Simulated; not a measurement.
# Preparing Al2O3 (R-3c) as a host crystal, part 3 of 3

Aim: the runs on the perfect crystal Al2O3 (R-3c) that a defect calculation needs first.

Plane-wave PAW DFT, r2SCAN; relaxation of the host's cell and atoms (the session's first sound run).

So far: The starting structure; Host cell relaxation; Primitive cell on a dense mesh; Self-consistent run; Defect free supercell relaxed from its symmetric sites.

## 6. Defect free supercell relaxed from displaced atoms

This step: plane-wave PAW DFT, r2SCAN; relaxation of the defect-free supercell from random displacements, a test of the host's stability.

pristine.rattled/input.yaml

```yaml
crystal:
  lattice:
    - [4.7587332431, 2.7474559189, 8.663191407]
    - [-4.7587332431, 2.7474559189, 8.663191407]
    - [0.0, -5.4949118378, 8.663191407]
  atoms:
    - { symbol: Al, position: [0.3240443988, 0.3240443988, 0.3240443988] }
    - { symbol: Al, position: [0.4259556012, 0.4259556012, 0.4259556012] }
    - { symbol: Al, position: [0.0740443988, 0.0740443988, 0.0740443988] }
    - { symbol: Al, position: [0.1759556012, 0.1759556012, 0.1759556012] }
    - { symbol: O, position: [0.2218169582, 0.0281830418, 0.375] }
    - { symbol: O, position: [0.4718169582, 0.125, 0.2781830418] }
    - { symbol: O, position: [0.0281830418, 0.375, 0.2218169582] }
    - { symbol: O, position: [0.375, 0.2218169582, 0.0281830418] }
    - { symbol: O, position: [0.125, 0.2781830418, 0.4718169582] }
    - { symbol: O, position: [0.2781830418, 0.4718169582, 0.125] }
    - { symbol: Al, position: [0.3240443988, 0.3240443988, 0.8240443988] }
    - { symbol: Al, position: [0.4259556012, 0.4259556012, 0.9259556012] }
    - { symbol: Al, position: [0.0740443988, 0.0740443988, 0.5740443988] }
    - { symbol: Al, position: [0.1759556012, 0.1759556012, 0.6759556012] }
    - { symbol: O, position: [0.2218169582, 0.0281830418, 0.875] }
    - { symbol: O, position: [0.4718169582, 0.125, 0.7781830418] }
    - { symbol: O, position: [0.0281830418, 0.375, 0.7218169582] }
    - { symbol: O, position: [0.375, 0.2218169582, 0.5281830418] }
    - { symbol: O, position: [0.125, 0.2781830418, 0.9718169582] }
    - { symbol: O, position: [0.2781830418, 0.4718169582, 0.625] }
    - { symbol: Al, position: [0.3240443988, 0.8240443988, 0.3240443988] }
    - { symbol: Al, position: [0.4259556012, 0.9259556012, 0.4259556012] }
    - { symbol: Al, position: [0.0740443988, 0.5740443988, 0.0740443988] }
    - { symbol: Al, position: [0.1759556012, 0.6759556012, 0.1759556012] }
    - { symbol: O, position: [0.2218169582, 0.5281830418, 0.375] }
    - { symbol: O, position: [0.4718169582, 0.625, 0.2781830418] }
    - { symbol: O, position: [0.0281830418, 0.875, 0.2218169582] }
    - { symbol: O, position: [0.375, 0.7218169582, 0.0281830418] }
    - { symbol: O, position: [0.125, 0.7781830418, 0.4718169582] }
    - { symbol: O, position: [0.2781830418, 0.9718169582, 0.125] }
    - { symbol: Al, position: [0.3240443988, 0.8240443988, 0.8240443988] }
    - { symbol: Al, position: [0.4259556012, 0.9259556012, 0.9259556012] }
    - { symbol: Al, position: [0.0740443988, 0.5740443988, 0.5740443988] }
    - { symbol: Al, position: [0.1759556012, 0.6759556012, 0.6759556012] }
    - { symbol: O, position: [0.2218169582, 0.5281830418, 0.875] }
    - { symbol: O, position: [0.4718169582, 0.625, 0.7781830418] }
    - { symbol: O, position: [0.0281830418, 0.875, 0.7218169582] }
    - { symbol: O, position: [0.375, 0.7218169582, 0.5281830418] }
    - { symbol: O, position: [0.125, 0.7781830418, 0.9718169582] }
    - { symbol: O, position: [0.2781830418, 0.9718169582, 0.625] }
    - { symbol: Al, position: [0.8240443988, 0.3240443988, 0.3240443988] }
    - { symbol: Al, position: [0.9259556012, 0.4259556012, 0.4259556012] }
    - { symbol: Al, position: [0.5740443988, 0.0740443988, 0.0740443988] }
    - { symbol: Al, position: [0.6759556012, 0.1759556012, 0.1759556012] }
    - { symbol: O, position: [0.7218169582, 0.0281830418, 0.375] }
    - { symbol: O, position: [0.9718169582, 0.125, 0.2781830418] }
    - { symbol: O, position: [0.5281830418, 0.375, 0.2218169582] }
    - { symbol: O, position: [0.875, 0.2218169582, 0.0281830418] }
    - { symbol: O, position: [0.625, 0.2781830418, 0.4718169582] }
    - { symbol: O, position: [0.7781830418, 0.4718169582, 0.125] }
    - { symbol: Al, position: [0.8240443988, 0.3240443988, 0.8240443988] }
    - { symbol: Al, position: [0.9259556012, 0.4259556012, 0.9259556012] }
    - { symbol: Al, position: [0.5740443988, 0.0740443988, 0.5740443988] }
    - { symbol: Al, position: [0.6759556012, 0.1759556012, 0.6759556012] }
    - { symbol: O, position: [0.7218169582, 0.0281830418, 0.875] }
    - { symbol: O, position: [0.9718169582, 0.125, 0.7781830418] }
    - { symbol: O, position: [0.5281830418, 0.375, 0.7218169582] }
    - { symbol: O, position: [0.875, 0.2218169582, 0.5281830418] }
    - { symbol: O, position: [0.625, 0.2781830418, 0.9718169582] }
    - { symbol: O, position: [0.7781830418, 0.4718169582, 0.625] }
    - { symbol: Al, position: [0.8240443988, 0.8240443988, 0.3240443988] }
    - { symbol: Al, position: [0.9259556012, 0.9259556012, 0.4259556012] }
    - { symbol: Al, position: [0.5740443988, 0.5740443988, 0.0740443988] }
    - { symbol: Al, position: [0.6759556012, 0.6759556012, 0.1759556012] }
    - { symbol: O, position: [0.7218169582, 0.5281830418, 0.375] }
    - { symbol: O, position: [0.9718169582, 0.625, 0.2781830418] }
    - { symbol: O, position: [0.5281830418, 0.875, 0.2218169582] }
    - { symbol: O, position: [0.875, 0.7218169582, 0.0281830418] }
    - { symbol: O, position: [0.625, 0.7781830418, 0.4718169582] }
    - { symbol: O, position: [0.7781830418, 0.9718169582, 0.125] }
    - { symbol: Al, position: [0.8240443988, 0.8240443988, 0.8240443988] }
    - { symbol: Al, position: [0.9259556012, 0.9259556012, 0.9259556012] }
    - { symbol: Al, position: [0.5740443988, 0.5740443988, 0.5740443988] }
    - { symbol: Al, position: [0.6759556012, 0.6759556012, 0.6759556012] }
    - { symbol: O, position: [0.7218169582, 0.5281830418, 0.875] }
    - { symbol: O, position: [0.9718169582, 0.625, 0.7781830418] }
    - { symbol: O, position: [0.5281830418, 0.875, 0.7218169582] }
    - { symbol: O, position: [0.875, 0.7218169582, 0.5281830418] }
    - { symbol: O, position: [0.625, 0.7781830418, 0.9718169582] }
    - { symbol: O, position: [0.7781830418, 0.9718169582, 0.625] }
basis:
  ecutwfc: 500
  xc_grid: 2
hamiltonian:
  xc: r2scan
kpoints:
  mp_grid: { grid: [1, 1, 1] }
scf:
  occupations: { method: fermi_dirac, width: 0.01 }
  max_iter: 80
output:
  forces: true
relax:
  f_tol: 0.01
  max_steps: 120
  random_displacement: { amplitude: 0.08, seed: 57 }
checkpoint:
  write: "../pristine.rattled.run"
  compress: false
  write_wavefunctions: false
  write_every: 100000
```

Started as:

```console
> dft run input.yaml --threads 4 --pin off --max-ram 7536MiB --backend cpu --events-out ev --progress --plain --runs-dir out
```

Numbers of over 12 decimals in the logs are rounded to 6 here.

Log:

```text
[...]
Crystal: 80 atoms, lattice volume = 679.597 Å³
Basis set: ecut = 500 eV, 17281 PW (Γ), exchange–correlation on 150×150×150 points (8 copies of the dense FFT grid, shifted against one another)
Bands: 272, of which v1, the nominal top of the filled ones, is band 192 counted from 1 (191 counted from 0)
Symmetry: 1 space group operations
k-points: 1
[...]
SCF iter   1: F=—  HF=-44715.576475 eV  |F-HF|=—  |Δ(HF+E_count)|=         —  Δρ=8.68e-3  dr2=5.00e-1  dr2_τ=5.21e0  ethr=1.77e-3  ⟨swp⟩=7.0  Hψ=1345  notcnv=0  defer=61
[...]
SCF iter   7: F=-44719.698642 eV  HF=-44719.698642 eV  |F-HF|=3.20e-7  |Δ(HF+E_count)|=   1.98e-6  Δρ=1.00e-5  dr2=6.39e-7  dr2_τ=3.64e-8  ethr=6.51e-10  ⟨swp⟩=4.0  Hψ=759  notcnv=0
SCF 1 converged in 7 iterations: F = -44719.698642 eV  dr2 = 6.39e-7
[...]
relax step   1: F+E_penalty+E_count = -44719.69864152 eV  Δ(F+E_penalty+E_count) = +0.000e0 eV  max|allowed force component| = 2.927e0 eV/Å  Δτ_max = 0.0000 Å  (7 SCF iters, dr2 threshold 2.50e-6 eV, accepted)
[...]
relax step   2: F+E_penalty+E_count = -44722.83410847 eV  Δ(F+E_penalty+E_count) = -3.135e0 eV  max|allowed force component| = 1.694e0 eV/Å  Δτ_max = 0.0735 Å  (6 SCF iters, dr2 threshold 1.00e-4 eV, accepted)
relax step   3: F+E_penalty+E_count = -44724.63035318 eV  Δ(F+E_penalty+E_count) = -1.796e0 eV  max|allowed force component| = 3.085e-2 eV/Å  Δτ_max = 0.0810 Å  (6 SCF iters, dr2 threshold 1.00e-4 eV, accepted)
relax step   4: F+E_penalty+E_count = -44724.63035495 eV  Δ(F+E_penalty+E_count) = -1.768e-6 eV  max|allowed force component| = 3.113e-2 eV/Å  Δτ_max = 0.0000 Å  (4 SCF iters, accepted)
SCF iter   1: F=—  HF=-44724.631226 eV  |F-HF|=—  |Δ(HF+E_count)|=         —  Δρ=2.72e-4  dr2=4.37e-4  dr2_τ=4.50e-3  ethr=1.81e-6  ⟨swp⟩=3.0  Hψ=462  notcnv=0  defer=26
[...]
SCF iter   6: F=-44724.631364 eV  HF=-44724.631364 eV  |F-HF|=2.69e-10  |Δ(HF+E_count)|=   5.65e-8  Δρ=1.22e-6  dr2=4.80e-9  dr2_τ=4.81e-10  ethr=2.60e-11  ⟨swp⟩=4.0  Hψ=726  notcnv=0
SCF 5 converged in 6 iterations: F = -44724.631364 eV  dr2 = 4.80e-9
relax step   5: F+E_penalty+E_count = -44724.63136360 eV  Δ(F+E_penalty+E_count) = -1.009e-3 eV  max|allowed force component| = 8.027e-4 eV/Å  Δτ_max = 0.0029 Å  (6 SCF iters, accepted)
[...]
SCF iter   2: F=-44724.631364 eV  HF=-44724.631364 eV  |F-HF|=0.00e0  |Δ(HF+E_count)|=  4.80e-10  Δρ=6.22e-7  dr2=1.29e-9  dr2_τ=1.03e-10  ethr=1.26e-12  ⟨swp⟩=2.0  Hψ=468  notcnv=0
SCF 6 converged in 2 iterations: F = -44724.631364 eV  dr2 = 1.29e-9
SCF converged after 2 iterations
Free energy (F): -44724.631364 eV
[...]
Internal energy: -44724.631364 eV  (E = F + TS)
E sigma→0 (E₀):  -44724.631364 eV
Fermi energy:    10.924980 eV
[...]
--- Forces (eV/Å), atoms counted from 1 ---
  atom   1  Al     0.00004285     0.00041782     0.00031459
  atom   2  Al    -0.00016026     0.00016123     0.00010444
  atom   3  Al     0.00012271     0.00015079     0.00029855
  atom   4  Al    -0.00006531    -0.00015845     0.00015267
  atom   5  O      0.00002260    -0.00039203     0.00001331
  atom   6  O      0.00007188    -0.00020779    -0.00035148
  atom   7  O     -0.00042709    -0.00021032     0.00013621
  atom   8  O     -0.00021072    -0.00022353     0.00007623
  atom   9  O      0.00035241    -0.00016418    -0.00016823
  atom  10  O      0.00002467     0.00020639     0.00019521
  atom  11  Al    -0.00006563    -0.00018700     0.00020057
  atom  12  Al     0.00000771     0.00014400     0.00020324
  atom  13  Al     0.00031926    -0.00015884    -0.00015953
  atom  14  Al     0.00037438     0.00047975     0.00015933
  atom  15  O     -0.00015003     0.00017575    -0.00034485
  atom  16  O      0.00017232     0.00016163     0.00003702
  atom  17  O      0.00006000     0.00002024    -0.00019856
  atom  18  O     -0.00011144    -0.00017305    -0.00014048
  atom  19  O      0.00024459     0.00007512     0.00002791
  atom  20  O     -0.00020827    -0.00013139     0.00000372
  atom  21  Al    -0.00003057     0.00015341     0.00024894
  atom  22  Al    -0.00008599     0.00021297    -0.00017171
  atom  23  Al    -0.00009171     0.00028635     0.00041704
  atom  24  Al     0.00015375     0.00004806     0.00024654
  atom  25  O      0.00013438    -0.00016374     0.00027118
  atom  26  O      0.00002604    -0.00024492    -0.00017474
  atom  27  O     -0.00029691    -0.00005324     0.00016158
  atom  28  O     -0.00029850     0.00005378    -0.00028237
  atom  29  O      0.00021241    -0.00007751    -0.00010061
  atom  30  O     -0.00029015    -0.00001350    -0.00032644
  atom  31  Al    -0.00024389    -0.00021288     0.00017778
  atom  32  Al     0.00053399    -0.00007812     0.00036947
  atom  33  Al    -0.00018185    -0.00010453    -0.00002399
  atom  34  Al     0.00009255     0.00010020    -0.00013392
  atom  35  O      0.00008223     0.00012520     0.00032046
  atom  36  O      0.00020409     0.00003951    -0.00002162
  atom  37  O     -0.00004563     0.00017370     0.00023970
  atom  38  O      0.00023015     0.00009289     0.00018166
  atom  39  O     -0.00010804     0.00011360     0.00001125
  atom  40  O     -0.00009821    -0.00021765    -0.00025206
[...]
atom  69  O     -0.00019013     0.00007005    -0.00024133
  atom  70  O      0.00004683     0.00002890     0.00014558
  atom  71  Al     0.00078858    -0.00012527    -0.00020687
  atom  72  Al    -0.00004128    -0.00038958    -0.00000530
  atom  73  Al     0.00029011     0.00010295     0.00008836
  atom  74  Al    -0.00020586    -0.00035362     0.00005954
  atom  75  O      0.00005698     0.00021495    -0.00025103
  atom  76  O     -0.00018256    -0.00016715     0.00014062
  atom  77  O     -0.00000278     0.00015769     0.00004816
  atom  78  O      0.00009607     0.00017307     0.00007096
  atom  79  O     -0.00003243    -0.00004331    -0.00014027
  atom  80  O     -0.00004470     0.00005749     0.00021662
  max |Σ_I F_I| component: 2.47e-3 eV/Å
--- Relaxed structure (5 steps of the walk, 5 accepted, 0 SCFs on fresh bases) ---
  F+E_penalty+E_count = -44724.63136360 eV   max|allowed force component| = 8.027e-4 eV/Å
  atoms:
    - { symbol: Al, position: [0.323983, 0.324515, 0.324603] }
    - { symbol: Al, position: [0.425932, 0.426455, 0.426537] }
    - { symbol: Al, position: [0.073985, 0.074516, 0.074602] }
    - { symbol: Al, position: [0.175937, 0.176454, 0.176535] }
    - { symbol: O, position: [0.221661, 0.028795, 0.375565] }
    - { symbol: O, position: [0.471658, 0.125490, 0.278872] }
    - { symbol: O, position: [0.028266, 0.375480, 0.222267] }
    - { symbol: O, position: [0.374966, 0.222182, 0.028867] }
    - { symbol: O, position: [0.124952, 0.278795, 0.472270] }
    - { symbol: O, position: [0.278259, 0.472178, 0.125572] }
    - { symbol: Al, position: [0.323987, 0.324518, 0.824593] }
    - { symbol: Al, position: [0.425927, 0.426453, 0.926541] }
    - { symbol: Al, position: [0.073989, 0.074522, 0.574596] }
    - { symbol: Al, position: [0.175926, 0.176458, 0.676548] }
    - { symbol: O, position: [0.221657, 0.028789, 0.875574] }
    - { symbol: O, position: [0.471653, 0.125489, 0.778871] }
    - { symbol: O, position: [0.028263, 0.375488, 0.722270] }
    - { symbol: O, position: [0.374959, 0.222185, 0.528873] }
    - { symbol: O, position: [0.124957, 0.278790, 0.972267] }
    - { symbol: O, position: [0.278263, 0.472185, 0.625565] }
    - { symbol: Al, position: [0.323989, 0.824515, 0.324600] }
    - { symbol: Al, position: [0.425931, 0.926459, 0.426540] }
    - { symbol: Al, position: [0.073986, 0.574510, 0.074600] }
    - { symbol: Al, position: [0.175930, 0.676455, 0.176537] }
    - { symbol: O, position: [0.221656, 0.528791, 0.375567] }
    - { symbol: O, position: [0.471658, 0.625487, 0.278875] }
    - { symbol: O, position: [0.028264, 0.875483, 0.222264] }
    - { symbol: O, position: [0.374960, 0.722183, 0.028875] }
    - { symbol: O, position: [0.124958, 0.778793, 0.472265] }
    - { symbol: O, position: [0.278266, 0.972183, 0.125571] }
    - { symbol: Al, position: [0.323992, 0.824512, 0.824597] }
    - { symbol: Al, position: [0.425924, 0.926460, 0.926540] }
    - { symbol: Al, position: [0.073993, 0.574516, 0.574596] }
    - { symbol: Al, position: [0.175925, 0.676462, 0.676543] }
    - { symbol: O, position: [0.221653, 0.528787, 0.875570] }
    - { symbol: O, position: [0.471654, 0.625485, 0.778874] }
    - { symbol: O, position: [0.028261, 0.875491, 0.722265] }
    - { symbol: O, position: [0.374954, 0.722188, 0.528876] }
    - { symbol: O, position: [0.124962, 0.778786, 0.972265] }
    - { symbol: O, position: [0.278264, 0.972188, 0.625568] }
    - { symbol: Al, position: [0.823995, 0.324506, 0.324599] }
    - { symbol: Al, position: [0.925923, 0.426458, 0.426544] }
    - { symbol: Al, position: [0.573994, 0.074514, 0.074597] }
    - { symbol: Al, position: [0.675927, 0.176462, 0.176540] }
    - { symbol: O, position: [0.721659, 0.028788, 0.375567] }
    - { symbol: O, position: [0.971660, 0.125480, 0.278871] }
    - { symbol: O, position: [0.528263, 0.375490, 0.222267] }
    - { symbol: O, position: [0.874957, 0.222188, 0.028873] }
    - { symbol: O, position: [0.624962, 0.278789, 0.472263] }
    - { symbol: O, position: [0.778261, 0.472187, 0.125573] }
    - { symbol: Al, position: [0.823988, 0.324517, 0.824602] }
    - { symbol: Al, position: [0.925929, 0.426461, 0.926539] }
    - { symbol: Al, position: [0.573990, 0.074513, 0.574599] }
    - { symbol: Al, position: [0.675926, 0.176460, 0.676539] }
    - { symbol: O, position: [0.721657, 0.028791, 0.875566] }
    - { symbol: O, position: [0.971658, 0.125485, 0.778876] }
    - { symbol: O, position: [0.528260, 0.375491, 0.722263] }
    - { symbol: O, position: [0.874959, 0.222182, 0.528873] }
    - { symbol: O, position: [0.624960, 0.278791, 0.972265] }
    - { symbol: O, position: [0.778262, 0.472184, 0.625574] }
    - { symbol: Al, position: [0.823988, 0.824514, 0.324594] }
    - { symbol: Al, position: [0.925930, 0.926452, 0.426538] }
    - { symbol: Al, position: [0.573987, 0.574521, 0.074599] }
    - { symbol: Al, position: [0.675934, 0.676452, 0.176547] }
    - { symbol: O, position: [0.721661, 0.528789, 0.375574] }
    - { symbol: O, position: [0.971656, 0.625486, 0.278869] }
    - { symbol: O, position: [0.528269, 0.875483, 0.222272] }
    - { symbol: O, position: [0.874960, 0.722185, 0.028869] }
    - { symbol: O, position: [0.624960, 0.778788, 0.472270] }
    - { symbol: O, position: [0.778262, 0.972184, 0.125566] }
    - { symbol: Al, position: [0.823980, 0.824523, 0.824599] }
    - { symbol: Al, position: [0.925935, 0.926455, 0.926535] }
    - { symbol: Al, position: [0.573983, 0.574520, 0.574602] }
    - { symbol: Al, position: [0.675935, 0.676456, 0.676539] }
    - { symbol: O, position: [0.721657, 0.528793, 0.875572] }
    - { symbol: O, position: [0.971656, 0.625491, 0.778869] }
    - { symbol: O, position: [0.528262, 0.875485, 0.722269] }
    - { symbol: O, position: [0.874961, 0.722183, 0.528871] }
    - { symbol: O, position: [0.624955, 0.778793, 0.972268] }
    - { symbol: O, position: [0.778259, 0.972183, 0.625568] }
```

Elapsed: 26 s, on 4 threads of AMD EPYC 7R13 (Zen 3), shared host; peak memory 1.2 GiB; 95 s of CPU time.

Relaxation path:

```tsv
step	energy less that of the first step (eV)	largest force component (eV/Å)
1	0.0000	2.9266
2	-3.1355	1.6940
3	-4.9317	0.0308
4	-4.9317	0.0311
5	-4.9327	0.0008
```

The relaxation ends 62 meV an atom lower than the displaced start, with a largest force component of 8.0e-4 eV/Å.

## 7. Summary of results

* primitive cell vectors, lengths: 5.129, 5.129, 5.129 Å
* supercell relaxed in its symmetry less the displaced and relaxed one: 0.000 eV
* energy an atom at the zone centre alone less that on the dense mesh: 0.005 eV

**Reading.** Step 2: The cell shrank by 2.8 % in volume. Step 6: The energy fell by 4.933 eV from the randomly displaced start; the atoms end within 0.005 Å of the sites as typed, once the mean shift is taken out. The displaced cell ends within 0.01 eV of the symmetric one relaxed in its symmetry, so no lower structure shows in this supercell. All at zero temperature.

[Logs are printed without paths, hosts, clocks, repeated set-up lines and the standing remarks that a program may print on its own settings, such as how far it seeks lower states.]

[Hosts, paths, dates, database ids (printed as entryN), source tags and the programs' standing remarks are cut or masked in the printed files.]

[Runs of the host that timed out are not shown.]

[For some hosts the program warned that the k-mesh of the response run may be too coarse for force constants and the static dielectric constant; such warnings are not always shown.]
